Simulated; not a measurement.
# AlN (P6_3mc): a band-gap study from PBE to G0W0 at the band limit

Wanted: the gap of AlN (P6_3mc) by functionals, hybrids and G0W0, carried to the basis limit, with what remains uncertain.

Program: an electronic-structure code. Level of theory: density functionals, hybrids, G0W0, plane waves, PAW. Results are calculated unless marked as measured.

The database entry behind the starting cell differs from later determinations by our own check (inner coordinate u about 0.002 short), so it need not match the best structure at ambient conditions.

## Step 1: Set-up

The structure is hexagonal, space group P6_3mc (No. 186). Conventional cell: a = 3.113 Å, b = 3.113 Å, c = 4.981 Å, α = 90.00°, β = 90.00°, γ = 120.00°. Nearest to Al lie 4 N at 1.89 Å. Nearest to N lie 4 Al at 1.89 Å. Farther neighbours and most contacts between anions are not listed.

The cell and positions come from the Crystallography Open Database and are kept as given unless a step says otherwise. The default PAW set here is soft_2. Its files were made with PBE.

## Step 2: PBE bands

Levels along a band path, at the cheap level, show where the edges lie and whether the meshes to come will hold them.

This step: DFT, PBE, plane waves, PAW.

The input, input.yaml:

```yaml
crystal:
  lattice:
    - [3.113, 0.0, 0.0]
    - [-1.5565, 2.695937082, 0.0]
    - [0.0, 0.0, 4.981]
  atoms:
    - { symbol: Al, position: [0.3333333333, 0.6666666667, 0.0] }
    - { symbol: Al, position: [0.6666666667, 0.3333333333, 0.5] }
    - { symbol: "N", position: [0.3333333333, 0.6666666667, 0.38] }
    - { symbol: "N", position: [0.6666666667, 0.3333333333, 0.88] }
kpoints:
  mp_grid: { grid: [12, 12, 6] }
  band_path:
    path:
      - [[0.0, 0.0, 0.0], [0.5, 0.0, 0.0], [0.33333333, 0.33333333, 0.0], [0.0, 0.0, 0.0], [0.0, 0.0, 0.5], [0.5, 0.0, 0.5], [0.33333333, 0.33333333, 0.5], [0.0, 0.0, 0.5]]
      - [[0.5, 0.0, 0.5], [0.5, 0.0, 0.0]]
      - [[0.33333333, 0.33333333, 0.5], [0.33333333, 0.33333333, 0.0]]
    npoints: 10
hamiltonian:
  xc: pbe
scf:
  occupations: { method: fermi_dirac, width: 0.02 }
  n_extra_bands: 5
output:
  eigenvalues: true
  write_density: true
  write_potential: true
  elf: true
  volumetric_format: npy
```

Command:

```console
> dft run input.yaml --threads 2 --pin off --max-ram 92160MiB --backend cuda --events-out ev --progress --plain --runs-dir out --devices 1 --max-vram 13GiB  # rebuilt from the run's record
```

Numbers of over 12 decimals in the logs are rounded to 6 here.

What it wrote:

```text
scf.n_extra_bands = 5 over 8 filled bands (N_el = 16.0): the run solves 13 bands
GPUs: using 1 of 1 available (devices: 1).
Engine: dft, x86_64-unknown-linux-gnu
Pseudopotentials: kind: paw
Pseudopotential: Al, paw, valence charge 3, recommended cutoff 420 eV (normal), Al.paw
Pseudopotential: N, paw, valence charge 5, recommended cutoff 420 eV (normal), N.paw
Functional definition: PBE
  parameter kappa = 0.804
  parameter beta = 0.066725
  exchange = pbe_x(kappa = kappa, mu = beta*pi^2/3)
  correlation = pbe_c(beta = beta)
device memory: the entry about to start is reckoned to put 1.3 GiB on a device that reports 60.2 GiB free (of which the cap on the GPU budget leaves the run 13.0 GiB)
GPU FFT provider: cuFFT
GPU libraries: cuBLAS 13.8.2, cuFFT 12.4.0, cuSOLVER 12.3.4
Crystal: 4 atoms, lattice volume = 41.803 Å³
Basis set: ecut = 420 eV, 809 PW (Γ)
Bands: 13, of which v1, the nominal top of the filled ones, is band 8 counted from 1 (7 counted from 0)
Symmetry: 12 space group operations
Space group: P63mc (ITA 186), of the structure as read, at distance tolerance 3.5e-5 Å
k-points: 76 of 864 (time reversal used)
Non-local potential: Al, projectors of the file, l = 0: 2, l = 1: 2, l = 2: 1
Non-local potential: N, projectors of the file, l = 0: 2, l = 1: 2, l = 2: 1
PAW form: soft (Blöchl's): semilocal exchange-correlation on the pseudo side does not see the compensation charge
PAW one-centre angular grid: Al, 110 points (default); XC on 64 Gauss nodes
PAW one-centre angular grid: N, 110 points (default); XC on 64 Gauss nodes
Initial density: superposition of atomic densities (neutral atoms: chi_scale 0, normalization atom), corrected by the library's trained network
Initial wavefunctions: pseudopotential atomic-orbital guess
GPU buffer pool allocated for 20736 grid points (all kernels)
GPU transforms: local potential and band sums: pruned to the plane-wave sphere, on 24×24×36
Functional: x = pbe(κ = 0.804, μ = 0.219515), c = pbe(β = 0.066725)
SCF iter   1: F=—  HF=-1848.497558 eV  |F-HF|=—  |Δ(HF+E_count)|=         —  Δρ=8.35e-4  dr2=1.45e-4  ethr=1.77e-3  ⟨swp⟩=6.2  Hψ=6565  notcnv=0
preconditioner: auto → none  [insulator: Δε(μ)=4.209 eV  Ē_g=13.790 eV  σ=0.020 eV  W_gap=1.00  n_scr=2 (ndim 8)  ℏωp=23.0 eV  f_vac=0.000  D(μ)=0.00/eV (n_scr^D=0)  ε∞_Penn≈3.8]
SCF iter   2: F=—  HF=-1848.497864 eV  |F-HF|=—  |Δ(HF+E_count)|=   3.06e-4  Δρ=4.00e-4  dr2=2.18e-5  ethr=9.03e-7  ⟨swp⟩=2.3  Hψ=2230  notcnv=0
SCF iter   3: F=—  HF=-1848.497946 eV  |F-HF|=—  |Δ(HF+E_count)|=   8.15e-5  Δρ=6.19e-5  dr2=5.72e-7  ethr=1.36e-7  ⟨swp⟩=2.4  Hψ=1521  notcnv=0  defer=2
iter 4 did not close the SCF: its close was put off for the readings that it lacked (scf_convergence_deferred on its scf_iter line)
SCF iter   4: F=-1848.497948 eV  HF=-1848.497948 eV  |F-HF|=9.37e-9  |Δ(HF+E_count)|=   1.92e-6  Δρ=7.86e-6  dr2=1.07e-8  ethr=3.57e-9  ⟨swp⟩=2.1  Hψ=1507  notcnv=0  defer=2
iter 5 did not close the SCF: its close was put off for the readings that it lacked (scf_convergence_deferred on its scf_iter line)
SCF iter   5: F=-1848.497948 eV  HF=-1848.497948 eV  |F-HF|=8.75e-11  |Δ(HF+E_count)|=   1.10e-8  Δρ=7.98e-7  dr2=1.63e-10  ethr=6.67e-11  ⟨swp⟩=2.4  Hψ=1500  notcnv=0  defer=2
SCF iter   6: F=-1848.497948 eV  HF=-1848.497948 eV  |F-HF|=2.50e-12  |Δ(HF+E_count)|=  2.91e-11  Δρ=1.13e-7  dr2=3.05e-12  ethr=1.02e-12  ⟨swp⟩=3.7  Hψ=4593  notcnv=0
SCF 1 converged in 6 iterations: F = -1848.497948 eV  dr2 = 3.05e-12
[...]
device memory: the entry about to start is reckoned to put 0.8 GiB on a device that reports 55.7 GiB free (of which the cap on the GPU budget leaves the run 13.0 GiB)
NSCF: frozen V_eff on 93 k-points, pencils in batches of 32, up to order 60
SCF converged after 6 iterations
Free energy (F): -1848.497948 eV
Harris-Foulkes:  -1848.497948 eV  (|F-HF|=2.50e-12)
Internal energy: -1848.497948 eV  (E = F + TS)
E sigma→0 (E₀):  -1848.497948 eV
Fermi energy:    9.232518 eV
--- Per-component energies (eV) ---
  E_band       = 30.374395
  E_kinetic    = 318.954378
  E_local      = -448.269756  (includes V_loc(G=0)·N_el)
  E_nonlocal   = 110.843141
  E_hartree    = 155.685344
  E_xc         = -203.726508
  E_vxc        = -215.996376  (∫ρ·V_xc dr)
  E_paw        = -1190.321472  (= ΣΔE_a)
  E_vpaw       = -46.527868  (= ΣTr[D̂ρ^β])
  E_aug_tail   = 0.000194  (compensation charges beyond the density's cutoff)
  E_ewald      = -591.663270
  E_smearing   = -0.000000  (= −TS)
  E_closure    = -0.000000  (closes the sum)
  Σ components = -1848.497948   (vs F -1848.497948, Δ=0.00e0)
--- Band table (eV; the first three rows and the last of 76) ---
  k-point 0: bands = [... 4 lower, 6.2905, 6.9399, 6.9399, 7.1194, 11.3323, 13.7884, 17.7301, 18.2932, ... 1 higher]
  k-point 1: bands = [... 4 lower, 6.3319, 6.5209, 6.8938, 6.8938, 11.8238, 13.8548, 17.5576, 18.2601, ... 1 higher]
  k-point 2: bands = [... 4 lower, 6.4457, 6.4457, 6.7701, 6.7701, 12.7746, 13.9123, 17.2871, 18.3045, ... 1 higher]
  k-point 75: bands = [... 4 lower, 3.3008, 3.3008, 6.3416, 6.3416, 14.5522, 14.5522, 14.9884, 14.9884, ... 1 higher]
```

Run time: 2.7 s. Hardware: 1 × NVIDIA H100 80GB HBM3 (shared by 6 runs) with 2 threads of AMD EPYC 7R13 (Zen 3), shared host; peak memory 0.9 GiB; 3 s of CPU time.

In the SCF lines HF is the Harris–Foulkes energy and dr2 the Hartree energy of the density residual, in eV; the loop may stop once dr2 is under the threshold and the program's other checks hold. Hψ counts applications of the Hamiltonian.

Numbers from this step:

```
filled bands         : 8
gap                  : 4.213 eV
valence top at       : Γ
conduction bottom at : Γ
least direct gap     : 4.213 eV
```

The gap is direct, at Γ.

Electronic bands along the path, in eV, zero at the top of the highest nominally filled band; v1 is the highest filled band, c1 the lowest empty one:

| point | v4 | v3 | v2 | v1 | c1 | c2 | c3 | c4 |
| --- | --- | --- | --- | --- | --- | --- | --- | --- |
| Γ | -0.83 | -0.18 | -0.18 | 0.00 | 4.21 | 6.67 | 10.61 | 11.17 |
| halfway | -2.43 | -1.54 | -0.43 | -0.38 | 6.21 | 7.62 | 8.09 | 10.05 |
| M | -3.32 | -2.05 | -1.76 | -0.66 | 5.82 | 5.84 | 8.20 | 10.29 |
| halfway | -3.07 | -2.97 | -1.85 | -1.49 | 5.53 | 7.16 | 8.88 | 10.08 |
| K | -3.75 | -2.41 | -2.37 | -2.37 | 5.07 | 8.37 | 9.69 | 9.69 |
| halfway | -3.34 | -1.66 | -0.86 | -0.59 | 6.85 | 7.47 | 8.56 | 9.14 |
| Γ | -0.83 | -0.18 | -0.18 | 0.00 | 4.21 | 6.67 | 10.61 | 11.17 |
| halfway | -0.74 | -0.74 | -0.28 | -0.28 | 5.17 | 6.79 | 10.28 | 11.14 |
| A | -0.51 | -0.51 | -0.51 | -0.51 | 6.47 | 6.47 | 10.35 | 10.35 |
| halfway | -1.57 | -1.57 | -1.01 | -1.01 | 6.55 | 6.55 | 9.52 | 9.52 |
| L | -1.43 | -1.43 | -1.35 | -1.35 | 5.33 | 5.33 | 9.30 | 9.30 |
| halfway | -2.71 | -2.71 | -0.91 | -0.91 | 6.18 | 6.18 | 9.24 | 9.24 |
| H | -3.82 | -3.82 | -0.78 | -0.78 | 7.43 | 7.43 | 7.87 | 7.87 |
| halfway | -1.80 | -1.80 | -1.19 | -1.19 | 6.74 | 6.74 | 9.49 | 9.49 |
| A | -0.51 | -0.51 | -0.51 | -0.51 | 6.47 | 6.47 | 10.35 | 10.35 |
| jump to L | -1.43 | -1.43 | -1.35 | -1.35 | 5.33 | 5.33 | 9.30 | 9.30 |
| halfway | -2.55 | -1.88 | -1.18 | -0.90 | 5.09 | 5.92 | 9.36 | 9.47 |
| M | -3.32 | -2.05 | -1.76 | -0.66 | 5.82 | 5.84 | 8.20 | 10.29 |
| jump to H | -3.82 | -3.82 | -0.78 | -0.78 | 7.43 | 7.43 | 7.87 | 7.87 |
| halfway | -4.41 | -2.90 | -1.46 | -1.46 | 5.91 | 8.22 | 8.69 | 8.69 |
| K | -3.75 | -2.41 | -2.37 | -2.37 | 5.07 | 8.37 | 9.69 | 9.69 |

ELF in the ac plane at fractional y = 0.333, with atoms of Al and N within 0.2 Å of it. It is the smooth field of the valence electrons, not physical close to the nuclei.

Ten even steps from '_' (0.00) to '@' (0.87):
```
%%++::..--##@@@@@@%%####%%@@@@@@
%%++::..==##@@@@@@**--::++%%@@@@
%%++::..==##@@@@%%++..__--%%@@@@
##==::..--**%%@@%%**--::++%%@@%%
**--....::++##%%@@%%####%%@@@@%%
++::......==**%%@@@@@@@@@@@@%%##
--..____..::++##%%@@@@@@@@@@%%**
::..______..--++%%@@@@@@@@%%**--
............::--==****##**++--::
::::::::::::........____........
--==========--..______________::
****##******++::____________..==
##%%%%##%%%%##==____________::**
%%%%%%%%%%%%##++..__________==##
%%%%%%%%%%%%##**--________..++##
##%%%%%%%%####++--..______::++##
**##########**++--....__..::==**
++**********++--::..........--==
==++++**++==--::....______....::
::--======--::....__________....
..::::--::......................
..............::::--------::::..
::........::--==++**********++==
++::....::==**##%%%%%%%%%%%%%%##
##==....--**%%@@@@@@%%%%@@@@@@%%
```
Columns run along a (3.1 Å), rows up along c (5.0 Å). Atoms in or near the plane, at fractional coordinates: Al at (0.67, 0.50), N at (0.67, 0.88).

Valence density in the ac plane at fractional y = 0.333, with atoms of Al and N within 0.2 Å of it. It is the smooth field of the valence electrons, not physical close to the nuclei.

Values in e/Å³, 22 rows by 16 columns, each cell a mean:
```
0.4 0.2 0.2 0.2 0.2 0.3 0.5 0.9 1.5 2.3 2.8 2.9 2.5 1.7 1.0 0.6
0.4 0.3 0.2 0.2 0.2 0.4 0.6 1.1 2.0 3.1 3.6 3.6 3.4 2.4 1.3 0.7
0.4 0.2 0.2 0.2 0.2 0.3 0.6 1.1 2.1 3.2 3.6 3.6 3.4 2.5 1.4 0.7
0.3 0.2 0.1 0.1 0.2 0.3 0.5 0.9 1.6 2.6 3.2 3.3 2.9 1.9 1.1 0.6
0.2 0.2 0.1 0.1 0.1 0.2 0.3 0.6 1.1 1.7 2.2 2.2 1.9 1.2 0.7 0.4
0.2 0.1 0.1 0.1 0.1 0.2 0.2 0.4 0.6 0.9 1.2 1.2 1.0 0.7 0.5 0.3
0.1 0.1 0.1 0.1 0.1 0.1 0.2 0.3 0.4 0.5 0.6 0.6 0.6 0.4 0.3 0.2
0.1 0.1 0.1 0.1 0.1 0.1 0.2 0.2 0.2 0.3 0.3 0.3 0.3 0.3 0.2 0.2
0.2 0.1 0.1 0.1 0.1 0.2 0.2 0.2 0.1 0.1 0.1 0.1 0.1 0.1 0.2 0.2
0.2 0.2 0.2 0.2 0.2 0.2 0.2 0.2 0.1 0.1 0.1 0.1 0.1 0.1 0.1 0.2
0.3 0.3 0.3 0.3 0.3 0.3 0.3 0.2 0.1 0.1 0.1 0.1 0.1 0.1 0.2 0.2
0.4 0.4 0.5 0.5 0.4 0.4 0.3 0.3 0.2 0.1 0.1 0.1 0.1 0.1 0.2 0.3
0.4 0.5 0.5 0.5 0.5 0.5 0.4 0.3 0.2 0.1 0.1 0.1 0.1 0.2 0.3 0.3
0.4 0.5 0.5 0.5 0.5 0.4 0.4 0.3 0.2 0.1 0.1 0.1 0.1 0.2 0.3 0.3
0.3 0.4 0.4 0.5 0.4 0.4 0.3 0.2 0.2 0.1 0.1 0.1 0.1 0.2 0.2 0.3
0.2 0.3 0.3 0.3 0.3 0.3 0.2 0.2 0.1 0.1 0.1 0.1 0.1 0.1 0.2 0.2
0.2 0.2 0.2 0.2 0.2 0.2 0.2 0.1 0.1 0.1 0.1 0.1 0.1 0.1 0.1 0.1
0.1 0.2 0.2 0.2 0.2 0.1 0.1 0.1 0.1 0.1 0.1 0.1 0.1 0.1 0.1 0.1
0.1 0.1 0.1 0.1 0.1 0.1 0.1 0.1 0.1 0.1 0.2 0.2 0.1 0.1 0.1 0.1
0.2 0.1 0.1 0.1 0.1 0.1 0.2 0.2 0.2 0.3 0.3 0.3 0.3 0.2 0.2 0.2
0.2 0.2 0.1 0.1 0.1 0.2 0.3 0.3 0.4 0.6 0.6 0.6 0.6 0.5 0.4 0.3
0.3 0.2 0.1 0.1 0.2 0.3 0.4 0.6 0.8 1.1 1.4 1.5 1.2 0.9 0.6 0.4
```
Columns run along a (3.1 Å), rows up along c (5.0 Å). Atoms in or near the plane, at fractional coordinates: Al at (0.67, 0.50), N at (0.67, 0.88).

## Step 3: LDA

Another semilocal functional, at almost no cost, to see the spread among them.

This step: DFT, LDA, plane waves, PAW.

The input, input.yaml:

```yaml
crystal:
  lattice:
    - [3.113, 0.0, 0.0]
    - [-1.5565, 2.695937082, 0.0]
    - [0.0, 0.0, 4.981]
  atoms:
    - { symbol: Al, position: [0.3333333333, 0.6666666667, 0.0] }
    - { symbol: Al, position: [0.6666666667, 0.3333333333, 0.5] }
    - { symbol: "N", position: [0.3333333333, 0.6666666667, 0.38] }
    - { symbol: "N", position: [0.6666666667, 0.3333333333, 0.88] }
kpoints:
  mp_grid: { grid: [12, 12, 6] }
  band_path:
    path:
      - [0.0, 0.0, 0.0]
      - [0.5, 0.0, 0.0]
      - [0.33333333, 0.33333333, 0.0]
      - [0.0, 0.0, 0.5]
      - [0.5, 0.0, 0.5]
      - [0.33333333, 0.33333333, 0.5]
    npoints: 1
hamiltonian:
  xc: lda
scf:
  occupations: { method: fixed }
  n_extra_bands: 5
output:
  eigenvalues: true
```

What it wrote:

```text
[...]
GPUs: using 1 of 1 available (devices: 1).
[...]
GPU FFT provider: cuFFT
GPU libraries: cuBLAS 13.8.2, cuFFT 12.4.0, cuSOLVER 12.3.4
Crystal: 4 atoms, lattice volume = 41.803 Å³
Basis set: ecut = 420 eV, 809 PW (Γ)
Bands: 13, of which v1, the nominal top of the filled ones, is band 8 counted from 1 (7 counted from 0)
Symmetry: 12 space group operations
[...]
--- Band table (eV; the first three rows and the last of 76) ---
  k-point 0: bands = [... 4 lower, 5.9892, 6.6438, 6.6438, 6.8221, 11.0611, 13.3785, 17.2992, 17.7988, ... 1 higher]
  k-point 1: bands = [... 4 lower, 6.0311, 6.2289, 6.5972, 6.5972, 11.5394, 13.4509, 17.1247, 17.7683, ... 1 higher]
  k-point 2: bands = [... 4 lower, 6.1456, 6.1456, 6.4725, 6.4725, 12.4649, 13.5320, 16.8399, 17.8115, ... 1 higher]
  k-point 75: bands = [... 4 lower, 2.9623, 2.9623, 6.0367, 6.0367, 14.1282, 14.1282, 14.5694, 14.5694, ... 1 higher]
[key lines of the parts left out:]
SCF converged after 6 iterations
Free energy (F): -1779.698673 eV
Fermi energy:    6.822079 eV
```

Wall time 2.2 s (1 × NVIDIA H100 80GB HBM3 (shared by 6 runs) with 2 threads); peak memory 0.84 GiB.

Numbers from this step:

```yaml
gap: 4.239 eV
valence_top_at: Γ
conduction_bottom_at: Γ
least_direct_gap: 4.239 eV
```

The gap stands +0.03 eV against PBE.

## Step 4: r2SCAN

The meta-GGA depends on the orbitals through the kinetic-energy density, which usually opens the gap somewhat.

This step: DFT, r2SCAN, plane waves, PAW.

Changes to input.yaml since step 3:

```diff
@@ -22,3 +22,3 @@
 hamiltonian:
-  xc: lda
+  xc: r2scan
 scf:
```

What it wrote:

```text
[...]
GPUs: using 1 of 1 available (devices: 1).
[...]
GPU FFT provider: cuFFT
GPU libraries: cuBLAS 13.8.2, cuFFT 12.4.0, cuSOLVER 12.3.4
Crystal: 4 atoms, lattice volume = 41.803 Å³
Basis set: ecut = 500 eV, 1087 PW (Γ), exchange–correlation on 96×96×160 points (64 copies of the dense FFT grid, shifted against one another)
[...]
--- Band table (eV; the first three rows and the last of 76) ---
  k-point 0: bands = [... 4 lower, 6.0029, 6.6685, 6.6685, 6.8590, 11.7183, 14.3455, 18.4286, 18.8876, ... 1 higher]
  k-point 1: bands = [... 4 lower, 6.0451, 6.2660, 6.6215, 6.6215, 12.2082, 14.4045, 18.2477, 18.8474, ... 1 higher]
  k-point 2: bands = [... 4 lower, 6.1621, 6.1621, 6.4948, 6.4948, 13.1881, 14.4324, 17.9700, 18.8900, ... 1 higher]
  k-point 75: bands = [... 4 lower, 2.9847, 2.9847, 6.0606, 6.0606, 15.0121, 15.0121, 15.5215, 15.5215, ... 1 higher]
[key lines of the parts left out:]
SCF converged after 7 iterations
Free energy (F): -1856.968625 eV
Fermi energy:    6.858952 eV
```

Wall time 3.5 s (1 × NVIDIA H100 80GB HBM3 (shared by 6 runs) with 2 threads); peak memory 0.9 GiB; 3.8 s of CPU time.

This step gave:

```yaml
gap: 4.859 eV
valence_top_at: Γ
conduction_bottom_at: Γ
least_direct_gap: 4.859 eV
```

The gap stands +0.65 eV against PBE.

## Step 5: HSE06

HSE06 mixes in a quarter of exact exchange at short range. Exchange couples all pairs of k points, which makes a full band path dear, so levels are read on the mesh and at chosen points.

This step: DFT, HSE06, plane waves, PAW.

Changes to input.yaml since step 4:

```diff
@@ -11,3 +11,3 @@
 kpoints:
-  mp_grid: { grid: [12, 12, 6] }
+  mp_grid: { grid: [6, 6, 4] }
   band_path:
@@ -22,3 +22,3 @@
 hamiltonian:
-  xc: r2scan
+  xc: hse06
 scf:
```

What it wrote:

```text
[...]
GPUs: using 1 of 1 available (devices: 1).
[...]
davidson cushion auto → on  (no smearing: the cushion is to keep the highest requested band from converging to the state above it; pin scf.eigensolver.cushion to override)
[...]
GPU FFT provider: cuFFT
GPU libraries: cuBLAS 13.8.2, cuFFT 12.4.0, cuSOLVER 12.3.4
Crystal: 4 atoms, lattice volume = 41.803 Å³
Basis set: ecut = 420 eV, 809 PW (Γ)
[...]
Fermi energy:    6.200972 eV
[...]
--- Band table (eV; the first three rows and the last of 21) ---
  k-point 0: bands = [... 4 lower, 5.2903, 6.0063, 6.0063, 6.2010, 11.7805, 14.3527, 18.6566, 18.9925, ... 1 higher]
  k-point 1: bands = [... 4 lower, 5.3896, 5.3896, 5.8956, 5.8956, 12.7672, 14.4818, 18.2646, 18.9507, ... 1 higher]
  k-point 2: bands = [... 4 lower, 5.6369, 5.6369, 5.6369, 5.6369, 14.1571, 14.1571, 18.2382, 18.2382, ... 1 higher]
  k-point 20: bands = [... 4 lower, 2.0876, 2.0876, 5.3494, 5.3494, 15.1067, 15.1067, 15.5638, 15.5638, ... 1 higher]
[key lines of the parts left out:]
Free energy (F): -1849.421244 eV
```

Run time: 7.7 s. Hardware: 1 × NVIDIA H100 80GB HBM3 (shared by 6 runs) with 2 threads; peak memory 1.2 GiB.

Numbers from this step:

```yaml
gap: 5.580 eV
valence_top_at: Γ
conduction_bottom_at: Γ
least_direct_gap: 5.580 eV
```

The gap stands +1.37 eV against PBE.

## Step 6: PBE0

PBE0 keeps its quarter of exact exchange at all distances, which suits crystals with ε∞ near 4 best.

This step: DFT, PBE0, plane waves, PAW.

Changes to input.yaml since step 5:

```diff
@@ -22,3 +22,3 @@
 hamiltonian:
-  xc: hse06
+  xc: pbe0
 scf:
@@ -28 +28,5 @@
   eigenvalues: true
+  write_density: true
+  write_potential: true
+  elf: true
+  volumetric_format: npy
```

What it wrote:

```text
[...]
GPUs: using 1 of 1 available (devices: 1).
[...]
GPU FFT provider: cuFFT
GPU libraries: cuBLAS 13.8.2, cuFFT 12.4.0, cuSOLVER 12.3.4
Crystal: 4 atoms, lattice volume = 41.803 Å³
Basis set: ecut = 420 eV, 809 PW (Γ)
Bands: 13, of which v1, the nominal top of the filled ones, is band 8 counted from 1 (7 counted from 0)
Symmetry: 12 space group operations
[...]
k-points: 21 of 144 (time reversal used)
[...]
Fermi energy:    5.817009 eV
[...]
--- Band table (eV; the first three rows and the last of 21) ---
  k-point 0: bands = [... 4 lower, 4.8990, 5.6207, 5.6207, 5.8170, 12.1231, 14.7226, 19.0478, 19.3840, ... 1 higher]
  k-point 1: bands = [... 4 lower, 4.9985, 4.9985, 5.5082, 5.5082, 13.1232, 14.8526, 18.6550, 19.3419, ... 1 higher]
  k-point 2: bands = [... 4 lower, 5.2469, 5.2469, 5.2469, 5.2469, 14.5275, 14.5275, 18.6270, 18.6270, ... 1 higher]
  k-point 20: bands = [... 4 lower, 1.6684, 1.6684, 4.9593, 4.9593, 15.4872, 15.4872, 15.9424, 15.9424, ... 1 higher]
[key lines of the parts left out:]
Free energy (F): -1849.889576 eV
```

The job ended after 11 s (1 × NVIDIA H100 80GB HBM3 (shared by 6 runs) with 2 threads; peak memory 1.2 GiB).

Numbers from this step:

```yaml
gap: 6.306 eV
valence_top_at: Γ
conduction_bottom_at: Γ
least_direct_gap: 6.306 eV
```

The gap stands +2.09 eV against PBE.

(Part 1 of 3 ends here.)

[Paths, hosts, dates, memory and timing lines, banners, echoed tables and standing remarks are left out of the program output.]

[Logs are printed without paths, hosts, clocks, repeated set-up lines and the standing remarks that a program may print on its own settings, such as how far it seeks lower states.]

[Runs of the session that timed out or met a known fault of the program may be left out.]

[Cells called generated may have been cut or substituted from an entry of the Crystallography Open Database or the Materials Project.]

[Hosts, paths, dates, database ids (printed as entryN), source tags and the programs' standing remarks are cut or masked in the printed files.]
